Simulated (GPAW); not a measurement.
# Optical response of GaSb, part 2 of 2

Aim: the dielectric function of GaSb, and the optical constants that follow from it. The cell comes from an older database entry, whose edges can differ from later determinations, mostly by under a per cent.

GPAW 26.7.0; DFT, PBE, plane-wave PAW (GPAW data sets), scalar-relativistic, RPA, optical limit.

So far. Step 2 (Ground state): The gap, 0.09 eV, is so small that the occupations stay smeared, and the carriers that the smearing makes get a Drude term.

The database entry behind the starting cell differs from later determinations by our own check (about 0.4 % long), so it need not match the best structure at ambient conditions.

## Step 4: Dielectric function, RPA

Transitions between filled and empty bands, summed over the zone, give the optical response, so mesh, band count and broadening shape it.

The induced potential is part of this response.

This step: DFT, PBE, plane-wave PAW (GPAW data sets), scalar-relativistic, RPA, optical limit (GPAW 26.7.0).

The input, df.py:

```python
from gpaw.response.df import DielectricFunction

df = DielectricFunction('full.gpw', frequencies={'type': 'nonlinear', 'domega0': 0.03, 'omega2': 8},
                        ecut=50,
                        eta=0.2,
                        nbands=38,
                        rate=0.1,
                        txt='df.txt')
for direction in ['x']:
    df.get_dielectric_function(xc='RPA', direction=direction, filename=f'df_{direction}.csv')
```

Command:

```bash
OMP_NUM_THREADS=1 python df.py
```

Numbers of over 12 decimals in the logs are rounded to 6 here.

The log of the run:

```text
Using integrator: PointIntegrator
NonLinearFrequencyDescriptor(from 0.000 to 60.499 eV, 489 points)
Nonperiodic BCs:  [False False False]
Using integrator: PointIntegrator
NonLinearFrequencyDescriptor(from 0.000 to 60.499 eV, 489 points)
Nonperiodic BCs:  [False False False]
Using integrator: PointIntegrator

Calculating chi0 body with:
    Ground state adapter containing:
    Number of spins: 1
    Number of kpoints: 1728
    Number of irreducible kpoints: 72
    Number of completely occupied states: 6
    Number of partially occupied states: 10

    Linear response parametrization:
    q_c: [0.0, 0.0, 0.0]
    Number of frequency points: 489
    Planewave cutoff: 50.0
    Number of bands: 38
    Number of planewaves: 59
    Broadening (eta): 0.2

Integrating chi0 body.

Symmetries of q_c:
    Direct symmetries (Uq -> q): 24
    Indirect symmetries (TUq -> q): 24
In total 48 allowed symmetries.

72 groups of equivalent kpoints. 95.833333% reduction.

Integral kind: spectral function

Calculating chi0 optical extensions with:
    Ground state adapter containing:
    Number of spins: 1
    Number of kpoints: 1728
    Number of irreducible kpoints: 72
    Number of completely occupied states: 6
    Number of partially occupied states: 10

    Linear response parametrization:
    Number of frequency points: 489
    Planewave cutoff: 50.0
    Number of bands: 38
    Number of planewaves: 59
    Broadening (eta): 0.2
Integrating chi0 head and wings.

Symmetries of q_c:
    Direct symmetries (Uq -> q): 24
    Indirect symmetries (TUq -> q): 24
In total 48 allowed symmetries.

72 groups of equivalent kpoints. 95.833333% reduction.

Integral kind: spectral function wings

Calculating drude chi0 with:
    Number of frequency points:489
    Plasma frequency decay rate: 0.1 eV

    Ground state adapter containing:
    Number of spins: 1
    Number of kpoints: 1728
    Number of irreducible kpoints: 72
    Number of completely occupied states: 6
    Number of partially occupied states: 10

Symmetries of q_c:
    Direct symmetries (Uq -> q): 24
    Indirect symmetries (TUq -> q): 24
In total 48 allowed symmetries.

72 groups of equivalent kpoints. 95.833333% reduction.

Integral kind: intraband
Plasma frequency:
[[0.21+0.j 0.  -0.j 0.  +0.j]
 [0.  -0.j 0.21+0.j 0.  +0.j]
 [0.  +0.j 0.  +0.j 0.21+0.j]]
```

Wall time 9.3 s (1 thread of AMD EPYC 9R45, shared host); peak memory 0.31 GiB.

The Im ε, E ∥ x has structure finer than the step of the table below, so its rows give means over 0.5 eV, whole bins alone (the curve runs from 0.305 to 15.0 eV). Peaks (eV: height): 1.56: 16.3, 3.55: 18.0.

Sum at mesh points, not converged in k. Im ε, E ∥ x against photon energy; means over each step:

```csv
photon energy (eV),"Im ε, E ∥ x"
1.0,6.24
1.5,13.4
2.0,12.0
2.5,11.9
3.0,14.4
3.5,17.4
4.0,15.2
4.5,11.2
5.0,7.89
5.5,5.98
6.0,4.98
6.5,2.99
7.0,2.46
7.5,2.23
8.0,2.00
8.5,1.59
9.0,1.33
9.5,1.22
10.0,0.907
10.5,0.799
11.0,0.660
11.5,0.578
12.0,0.538
12.5,0.495
13.0,0.388
13.5,0.355
14.0,0.330
14.5,0.302
```

Values under 1 per cm are given as 1; sum at mesh points, not converged in k. Table of absorption coefficient, E ∥ x by photon energy:

photon energy (eV), log10 absorption coefficient, E ∥ x (1/cm) and a bar from the least value:
```
    0.492        4.6 
    1.010        4.9 #####
    1.486        5.4 ###############
    1.985        5.5 #################
    2.508        5.7 ####################
    3.018        5.8 ######################
    3.510        6.0 ##########################
    3.980        6.1 ############################
    4.516        6.1 #############################
    4.981        6.1 #############################
    5.515        6.1 #############################
    6.021        6.2 ##############################
    6.494        6.1 #############################
    6.985        6.1 #############################
    7.496        6.1 ############################
    8.026        6.1 #############################
    8.516        6.1 #############################
    9.023        6.1 ############################
    9.483        6.1 ############################
   10.026        6.1 ############################
   10.519        6.0 ###########################
   11.029        6.0 ###########################
   11.479        6.0 ##########################
   12.023        6.0 ##########################
   12.504        5.9 ##########################
   13.000        5.9 #########################
   13.512        5.8 ########################
   14.040        5.8 #######################
   14.493        5.7 ######################
```

Sum at mesh points, not converged in k. The reflectivity at normal incidence, E ∥ x by photon energy; read off at these points:

photon energy (eV), reflectivity at normal incidence, E ∥ x (%) and a bar from the least value:
```
    0.500       34.6 ##########
    0.750       37.3 ############
    1.000       40.5 ###############
    1.250       41.7 ################
    1.500       45.8 ###################
    1.750       41.6 ################
    2.000       39.5 ##############
    2.250       39.8 ##############
    2.500       39.8 ##############
    2.750       39.2 ##############
    3.000       42.8 ################
    3.250       46.3 ###################
    3.500       48.7 #####################
    3.750       50.2 ######################
    4.000       50.6 ######################
    4.250       54.3 #########################
    4.380       55.9 ##########################
    4.500       55.5 ##########################
    4.750       54.0 #########################
    5.000       55.0 ##########################
    5.250       55.1 ##########################
    5.500       50.4 ######################
    5.750       51.5 #######################
    6.000       59.0 #############################
    6.125       60.7 ##############################
    6.250       60.5 ##############################
    6.500       58.5 ############################
    6.750       54.5 #########################
    7.000       54.8 ##########################
    7.250       51.9 #######################
    7.500       48.0 ####################
    7.750       48.6 #####################
    8.000       49.4 #####################
    8.250       49.7 ######################
    8.500       51.9 #######################
    8.578       52.6 ########################
    8.750       51.8 #######################
    9.000       47.0 ####################
    9.250       45.0 ##################
    9.500       49.9 ######################
    9.750       51.9 #######################
   10.000       50.1 ######################
   10.250       48.9 #####################
   10.500       47.4 ####################
   10.750       46.8 ###################
   11.000       49.1 #####################
   11.250       46.8 ###################
   11.500       43.3 #################
   11.750       41.4 ###############
   12.000       40.8 ###############
   12.250       37.9 #############
   12.500       38.7 #############
   12.750       40.1 ##############
   13.000       39.3 ##############
   13.250       35.9 ###########
   13.500       32.4 #########
   13.750       29.5 ######
   14.000       28.8 ######
   14.250       26.2 ####
   14.500       23.0 ##
   14.750       21.0
```

The Im ε, E ∥ x has structure finer than the step of the table below, so its rows give means over 0.5 eV, whole bins alone (the curve runs from 0.305 to 15.0 eV). Peaks (eV: height): without local fields 1.56: 17.5, 3.51: 21.4; with local fields 1.56: 16.3, 3.55: 18.0.

Sum at mesh points, not converged in k. Im ε, E ∥ x against photon energy; means over each step:

```csv
photon energy (eV),without local fields,with local fields
1.0,6.66,6.24
1.5,14.5,13.4
2.0,13.2,12.0
2.5,13.7,11.9
3.0,17.6,14.4
3.5,20.8,17.4
4.0,17.0,15.2
4.5,11.9,11.2
5.0,8.47,7.89
5.5,6.50,5.98
6.0,4.78,4.98
6.5,3.02,2.99
7.0,2.59,2.46
7.5,2.44,2.23
8.0,2.05,2.00
8.5,1.53,1.59
9.0,1.35,1.33
9.5,1.10,1.22
10.0,0.842,0.907
10.5,0.768,0.799
11.0,0.627,0.660
11.5,0.585,0.578
12.0,0.503,0.538
12.5,0.415,0.495
13.0,0.333,0.388
13.5,0.328,0.355
14.0,0.286,0.330
14.5,0.251,0.302
```

Sum at mesh points, not converged in k. Table of loss function −Im 1/ε at q → 0, E ∥ x by energy loss; read off at these points:

```csv
energy loss (eV),"loss function −Im 1/ε at q → 0, E ∥ x"
0.50,0.0303
1.00,0.0172
1.50,0.0287
2.00,0.0479
2.50,0.0538
3.00,0.0467
3.50,0.0535
4.00,0.0652
4.50,0.0758
5.00,0.0914
5.50,0.127
6.00,0.103
6.50,0.142
7.00,0.180
7.50,0.242
8.00,0.251
8.50,0.268
9.00,0.377
9.50,0.353
10.00,0.448
10.50,0.561
11.00,0.633
11.50,0.928
12.00,1.13
12.50,1.32
13.00,1.80
13.50,2.50
14.00,2.92
14.50,3.23
14.68,3.32
```

Optical constants at common wavelengths, from n + ik = √ε:

```csv
wavelength (nm),n,k,R (%),1/α
1064,4.34,0.872,40.7,97 nm
800,4.33,1.873,45.7,34 nm
532,3.57,1.709,40.0,25 nm
450,3.53,1.654,39.3,22 nm
405,3.72,2.049,43.8,16 nm
248,1.50,2.665,55.0,7.4 nm
193,0.73,2.063,59.8,7.4 nm
```

A polished face would reflect 40 % of daylight and look grey (CIE x = 0.312, y = 0.329 under D65).

## Step 5: Results

**Reading.** At this level (PBE, RPA) GaSb is a semimetal or has a tiny gap, with few carriers whose number hangs on mesh and smearing,. The mesh is too coarse to trust the carriers' weight, the reflectivity or the colour to better than tens of per cent. A polished face would reflect 40 % of daylight and look grey (CIE x = 0.312, y = 0.329 under D65). The carriers' damping of 0.1 eV is typed, not computed; it shapes the response at the lowest energies. Spin-orbit coupling is left out although heavy atoms are present. The gap is so small that the smearing puts carriers across it; at a true gap they would be absent, and excitons are missing too. GPAW's carrier term has the form −ωp²/(ω + i·rate)², which damps like twice the rate and fails at low energy, so the curves leave the lowest energies out. The sum runs over mesh points 0.15 Å⁻¹ apart with no interpolation, so peaks are partly noise of the mesh, and the Drude plasma energy, a sum over the Fermi surface, isn't converged.

[Machine, clock and banner lines and Python warnings are left out of the logs.]

[Logs are printed without paths, hosts, clocks, repeated set-up lines and the standing remarks that a program may print on its own settings, such as how far it seeks lower states.]

[Hosts, paths, dates, database ids (printed as entryN), source tags and the programs' standing remarks are cut or masked in the printed files.]
